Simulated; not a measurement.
# H_i (antibonding, by C) in C (Fd-3m), charge +1, part 2 of 2

Wanted: the geometry of H_i (antibonding, by C) at charge +1 in C (Fd-3m), and the states that it brings. We take a cell of 128 host atoms with 1 H put in.

Plane-wave PAW DFT, PBE; relaxation and single points of a defect supercell at fixed charge in a uniform background.

So far. Step 2 (Relaxing the atoms, PBE): Among the atoms that came to bonding distance: C78–H129 1.15 Å (from 1.57).

## Step 3: Single point

Level of this step: plane-wave PAW DFT, PBE; single point of a charged defect supercell on the structure relaxed with PBE; PAW set soft_1.

The relaxed structure is kept and the sampling changed to a 2×2×2 shifted mesh. This run also reports how far each state near the gap is spread.

The sampling is now a 2×2×2 shifted mesh.

Contents of qp1.point/input.yaml:

```yaml
crystal:
  checkpoint: "../qp1.relax_smeared.run"
  host: checkpoint
total_charge: 1
basis:
  ecutwfc: 420
  xc_grid: 2
hamiltonian:
  xc: pbe
  pseudopotentials: { kind: paw, paw: { folder: soft_1 } }
kpoints:
  mp_grid: { grid: [2, 2, 2], shift: [0.5, 0.5, 0.5] }
scf:
  occupations: { method: fermi_dirac, width: 0.01 }
  max_iter: 60
output:
  forces: true
  eigenvalues: true
  charged_corrections:
    epsilon: 5.87
    static_epsilon: 5.87
    defect_position: [0.634029, 0.455324, 0.455324]
  eigenstates: { localisation: true }
  populations: true
  band_densities: [{ bands: [v1, v1] }, { bands: [c1, c1] }]
  write_density: true
  write_potential: true
  volumetric_format: npy
checkpoint:
  read: "../qp1.relax_smeared.run"
  write: "../qp1.point.run"
  compress: false
  write_wavefunctions: false
  write_every: 100000
```

The run is started by

```sh
dft run input.yaml --threads 4 --pin off --max-ram 7536MiB --backend cpu --events-out ev --progress --plain --runs-dir out
```

Numbers of over 12 decimals in the logs are rounded to 6 here.

Log:

```text
[...]
crystal.checkpoint: the structure is that of <dir>, a `relax` run, at its step 14: its result, under pbe at a charge of 1 e; 129 atoms read, 0 with a starting moment; crystal.structure_sha256 for this input is
[...]
Crystal: 129 atoms, lattice volume = 728.981 Å³
Basis set: ecut = 420 eV, 14211 PW (Γ), exchange–correlation on 144×144×144 points (8 copies of the dense FFT grid, shifted against one another)
Bands: 385, of which v1, the nominal top of the filled ones, is band 256 counted from 1 (255 counted from 0)
Symmetry: 1 space group operations
[...]
k-points: 4 of 8 (time reversal used)
[...]
iter 1 solved again at ethr=1.12e-5 eV; its pass at ethr=3.10e-3 eV (dr2=5.72e-2 eV) is discarded
[...]
SCF iter   6: F=-32128.979318 eV  HF=-32128.979318 eV  |F-HF|=3.00e-8  |Δ(HF+E_count)|=   2.55e-7  Δρ=3.24e-6  dr2=3.83e-8  ethr=1.95e-11  ⟨swp⟩=17.2  Hψ=12014  notcnv=0
SCF 1 converged in 6 iterations: F = -32128.979318 eV  dr2 = 3.83e-8
[...]
SCF converged after 6 iterations
Free energy (F): -32128.979318 eV
[...]
Internal energy: -32128.979318 eV  (E = F + TS)
E sigma→0 (E₀):  -32128.979318 eV
Fermi energy:    14.169946 eV
[...]
--- Forces (eV/Å), atoms counted from 1 ---
  atom   1  C      0.00084503    -0.00218662     0.00028710
  atom   2  C     -0.00037958    -0.00043307    -0.00047749
  [... 75 atoms left out ...]
  atom  78  C     -0.03070805     0.12396184    -0.21884793
  [... 5 atoms left out ...]
  atom  84  C     -0.06586472    -0.00980051     0.01684740
  atom  85  C      0.22021410    -0.12131058     0.03219189
  atom  86  C     -0.01684216     0.04266116    -0.00684847
  [... 21 atoms left out ...]
  atom 108  C     -0.00614784    -0.00520629     0.01698245
  atom 109  C     -0.01489464     0.01134202     0.06035481
  [... 5 atoms left out ...]
  atom 115  C     -0.01396237     0.00542741     0.00648137
  atom 116  C      0.00158922     0.00305865     0.00574077
  atom 117  C      0.00193155     0.00954501     0.00477040
  [... 11 atoms left out ...]
  atom 129  H     -0.03832579    -0.00080387     0.04031002
  max |Σ_I F_I| component: 6.78e-6 eV/Å
--- Charged-cell corrections in eV (Makov–Payne, q = +1.000 e, ε = 5.870) ---
[...]
E_corr1          = +0.393627  (monopole, q²α_M/2εL)
[...]
--- Band table (eV) ---
[...]
[... further k-points left out ...]
--- Löwdin populations: 129 sites ---
  site symbol       q [e]
     0      C      3.9809
     1      C      3.9809
  [... 75 atoms left out ...]
    77      C      3.9376
  [... 5 atoms left out ...]
    83      C      3.9795
    84      C      3.9378
    85      C      3.9846
  [... 21 atoms left out ...]
   107      C      3.9939
   108      C      3.9795
  [... 5 atoms left out ...]
   114      C      3.9939
   115      C      3.9828
   116      C      3.9881
  [... 11 atoms left out ...]
   128      H      0.6999
  spilling = 0.003557 (of n_electrons = 512.000000)
--- Band densities, each state counted as filled ---
  window                                       electrons  max residual (eV)  cut levels
  bands: [v1, v1]                               2.000000             1.4e-9           0
  bands: [c1, c1]                               2.000000             4.4e-4           0
```

It took 2.1 min on 4 threads of Arm Neoverse V1, shared host; peak memory 4.8 GiB.

In the SCF lines HF is the Harris–Foulkes energy and dr2 the Hartree energy of the density residual, in eV; the loop may stop once dr2 is under the threshold and the program's other checks hold. Hψ counts applications of the Hamiltonian.

Under PBE at a 2×2×2 shifted mesh the largest force component on this structure is 0.22 eV/Å, so it isn't at rest in these settings.

From eigenstates.tsv, first k-point; energies on the run's zero. The participation number counts the atoms that a state is spread over, of 129; bands count from 0.

| spin | band | energy (eV) | occupation | participation | largest share on | share |
| --- | --- | --- | --- | --- | --- | --- |
| both | 250 | 11.801 | 2.00 | 100.2 | C123 | 0.02 |
| both | 251 | 12.082 | 2.00 | 124.5 | C2 | 0.01 |
| both | 252 | 12.099 | 2.00 | 126.6 | C10 | 0.01 |
| both | 253 | 12.563 | 2.00 | 122.6 | C2 | 0.01 |
| both | 254 | 13.101 | 2.00 | 124.0 | C1 | 0.01 |
| both | 255 | 13.121 | 2.00 | 126.5 | C1 | 0.01 |
| both | 256 | 15.218 | 0.00 | 6.3 | C78 | 0.27 |
| both | 257 | 17.775 | 0.00 | 74.6 | H129 | 0.06 |
| both | 258 | 17.851 | 0.00 | 109.7 | C109 | 0.02 |
| both | 259 | 17.891 | 0.00 | 122.5 | C86 | 0.01 |
| both | 260 | 17.921 | 0.00 | 114.7 | C84 | 0.02 |

Under PBE at the first k-point of a 2×2×2 shifted mesh, the highest filled state is spread over 126 of 129 atoms, and the lowest empty one, 2.10 eV above it, is spread over 6 of 129 atoms.

Valence electrons by atom (Löwdin), nearest atoms first, with the excess over far atoms of the same element, which can also hold differences between inequivalent host sites (the log counts sites from 0):

| atom | distance from the centre (Å) | electrons | excess |
| --- | --- | --- | --- |
| H129 | 0.74 | 0.700 | - |
| C85 | 1.20 | 3.938 | -0.043 |
| C86 | 1.61 | 3.985 | 0.004 |
| C84 | 1.63 | 3.980 | -0.001 |
| C117 | 1.74 | 3.988 | 0.007 |
| C115 | 1.75 | 3.994 | 0.013 |
| C78 | 1.75 | 3.938 | -0.043 |
| C109 | 1.82 | 3.979 | -0.001 |

Smooth density of the highest filled band in the ab plane at fractional z = 0.455, through the centre, with atoms of C and H within 0.45 Å of it.

Ten steps, logarithmic in the rise over the least value, from '_' (0.00 × 1e-2 Å⁻³) to '@' (1.28 × 1e-2 Å⁻³), each cell a mean:
```
##%%##--____::**%%**--____::**%%##--____::**%%##--__..::
==****==..__..==****==____..==****==..__..==****==..____
::==++==::....::==++==::::::::==++==::::::::==++==::::::
++--======++**++----====++**++----====++**++----====++**
@@##----==**%%%%**----==**%%%%##----++**%%@@##==--==**@@
@@@@**::--==##@@%%++::--==**%%%%**::--++##@@@@**----++##
##%%##--__..::**%%**--____::**##**--__..--##%%##--__..--
==****==..____==****==..__..==****--..__..==****==..__..
::==++==::....::==++==::----::--==--::....::==++==::::..
++----==--++**++::------**##**--::--==++**++----====++**
@@##----==**%%%%**--::--++##%%**----==**%%@@##----==**@@
@@@@**::::==##@@%%++..::--++####==::--==##@@%%++::--++##
##%%**--____::**##**--____..==****--..__--**##**--__..--
==****==..____==****==..____--**##**--..::==**++--____..
::++++==::::..::==++==::......==****--....::==++==::::..
++::======++**++::--======++==::------==++==::--====++**
@@**----==**%%@@##----==**%%%%**--::--**%%%%**::--==**@@
@@%%++::--==##@@%%**::::==**%%%%++::--++##@@%%==..::==##
**%%**--____::**%%**--____::**##**--....--**##**::____::
==****--____..==****==..__..==****--..____--****==..__..
::==++==::::..::==++==::::::::==++==::::::::==++==::....
==--======++**++----====++**++--::====++**++------==++**
@@**----++**%%@@##----++**%%@@##----++**%%@@##----==**%%
@@@@++::--==##@@%%++::--==**@@@@**::--==##@@@@**::--++##
```
Columns run along a (10.1 Å), rows up along b (10.1 Å). Atoms in or near the plane, at fractional coordinates: C at (0.00, 0.00), C at (0.00, 0.25), C at (0.00, 0.50), C at (0.00, 0.75), C at (0.25, 0.00), C at (0.25, 0.25), C at (0.25, 0.50), C at (0.25, 0.75), C at (0.50, 0.00), C at (0.50, 0.24), C at (0.49, 0.53), C at (0.50, 0.75), C at (0.75, 0.00), C at (0.76, 0.24) and more.

Smooth density of the lowest empty band in the ab plane at fractional z = 0.455, through the centre, with atoms of C and H within 0.45 Å of it.

Values in Å⁻³, 13 rows by 16 columns, each cell a mean:
```
0.00 0.00 0.00 0.00 0.00 0.00 0.00 0.00 0.00 0.00 0.00 0.00 0.00 0.00 0.00 0.00
0.00 0.00 0.00 0.00 0.00 0.00 0.00 0.00 0.00 0.00 0.00 0.00 0.00 0.00 0.00 0.00
0.00 0.00 0.00 0.00 0.00 0.00 0.00 0.00 0.00 0.00 0.00 0.00 0.00 0.00 0.00 0.00
0.00 0.00 0.00 0.00 0.01 0.00 0.01 0.01 0.01 0.01 0.00 0.00 0.00 0.00 0.00 0.00
0.00 0.00 0.00 0.00 0.00 0.00 0.05 0.15 0.05 0.00 0.00 0.00 0.00 0.00 0.00 0.00
0.00 0.00 0.00 0.00 0.00 0.00 0.02 0.21 0.16 0.01 0.00 0.00 0.00 0.00 0.00 0.00
0.00 0.00 0.00 0.00 0.00 0.00 0.00 0.06 0.28 0.13 0.01 0.00 0.00 0.00 0.00 0.00
0.00 0.00 0.00 0.00 0.00 0.00 0.00 0.00 0.03 0.04 0.01 0.00 0.00 0.00 0.00 0.00
0.00 0.00 0.00 0.00 0.00 0.00 0.00 0.00 0.01 0.05 0.03 0.00 0.00 0.00 0.00 0.00
0.00 0.00 0.00 0.00 0.00 0.00 0.00 0.00 0.00 0.00 0.00 0.00 0.00 0.00 0.00 0.00
0.00 0.00 0.00 0.00 0.00 0.00 0.00 0.00 0.01 0.00 0.00 0.00 0.00 0.01 0.00 0.00
0.00 0.00 0.00 0.00 0.00 0.00 0.00 0.00 0.00 0.01 0.00 0.00 0.00 0.01 0.00 0.00
0.00 0.00 0.00 0.00 0.00 0.00 0.00 0.00 0.00 0.00 0.00 0.00 0.00 0.00 0.00 0.01
```
Columns run along a (10.1 Å), rows up along b (10.1 Å). Atoms in or near the plane, at fractional coordinates: C at (0.00, 0.00), C at (0.00, 0.25), C at (0.00, 0.50), C at (0.00, 0.75), C at (0.25, 0.00), C at (0.25, 0.25), C at (0.25, 0.50), C at (0.25, 0.75), C at (0.50, 0.00), C at (0.50, 0.24), C at (0.49, 0.53), C at (0.50, 0.75), C at (0.75, 0.00), C at (0.76, 0.24) and more.

Electrostatic potential energy in the ab plane at fractional z = 0.455, through the centre, with atoms of C and H within 0.45 Å of it. With pseudopotentials it is smooth inside the atoms' cores, unlike the true potential.

Ten even steps from '0' (-30 eV) to '9' (14 eV), each cell a mean:
```
4369998436999843699984269998
9889999988999998899999889999
9999999999999999999999999999
8999987899998789999888999988
2689973258997325899732689983
0179983016998401699840179984
4369998436999853699984369998
9889999988999998899999889999
9999999999998899999999999999
8999988898886358889888999988
2689983268985003899732689973
0179983016998401799840179984
4369998436999865689984369998
9889999988999997258999889999
9999999999999998548999999999
8999988899999889888888999988
2689973268997436899843689973
0179984016998301799840169984
4369998436999742699984258998
9889999988999988899998789999
9999999999999999999999999999
8999987899998889999988999998
2689973268997326899742689983
0169983016998301799840179984
```
Columns run along a (10.1 Å; values clipped at the 3rd and 97th percentile), rows up along b (10.1 Å). Atoms in or near the plane, at fractional coordinates: C at (0.00, 0.00), C at (0.00, 0.25), C at (0.00, 0.50), C at (0.00, 0.75), C at (0.25, 0.00), C at (0.25, 0.25), C at (0.25, 0.50), C at (0.25, 0.75), C at (0.50, 0.00), C at (0.50, 0.24), C at (0.49, 0.53), C at (0.50, 0.75), C at (0.75, 0.00), C at (0.76, 0.24) and more.

From the caveats of place-levels on the PBE run of this state at a 2×2×2 shifted mesh, each cut to its opening words:

- charge +1: it parts from the run at its places by a charge that spreads by about 1.6 Å along one vector (1.4 Å or more is wide), by its potential at epsilon 5.87, taken [...]

## Step 4: Outcome

```yaml
charge: +1
total_moment: none, the run has no spin polarisation
energy_gained_in_the_first_finished_relaxation_of_this_state_as_set_up: 8.01 eV, from the start as set up
largest_displacement_from_the_places_given_at_the_start: 0.74 Å
neighbours_of_h129: C 1.15, C 1.15, C 1.71, C 1.71, C 2.06, C 2.07, C 2.12, C 2.12 Å
highest_filled_state_at_the_first_k_point: spread over 126 of 129 atoms
lowest_empty_state_at_the_first_k_point: 2.10 eV above it, spread over 6 of 129 atoms
```

What this shows: At charge +1 the cell relaxes by 8.01 eV from its start (a figure that depends in part on that start) in its first finished relaxation; after the last one (PBE) atoms stand up to 0.74 Å from the places given at the start; at the first k-point the highest filled state is spread over 126 of 129 atoms and the lowest empty one lies 2.10 eV above it. place-levels (PBE) holds charge +1 at 0 μB. The energy fell by 8.006 eV from the randomly displaced start; against the sites as typed, H129 ends farthest off, by 0.74 Å, once the mean shift is taken out. H129 ends 0.74 Å from where it was put, so the defect's name tells the start alone. Against a neutral run at the same places, place-levels reads the difference in charge as wide (1.59 Å where it is widest against the cell, wide from 1.43 Å); the carrier so read can be that of either run. What this leaves open: PBE makes the gap too small and tends to spread out bound carriers; force components of up to 0.22 eV/Å remain in a run at the final settings.

[Logs are printed without paths, hosts, clocks, repeated set-up lines and the standing remarks that a program may print on its own settings, such as how far it seeks lower states.]

[Hosts, paths, dates, database ids (printed as entryN), source tags and the programs' standing remarks are cut or masked in the printed files.]

[A defect's name tells the site on which it was built; relaxed atoms can leave that site.]

[For some hosts the program warned that the k-mesh of the response run may be too coarse for force constants and the static dielectric constant; such warnings are not shown here.]
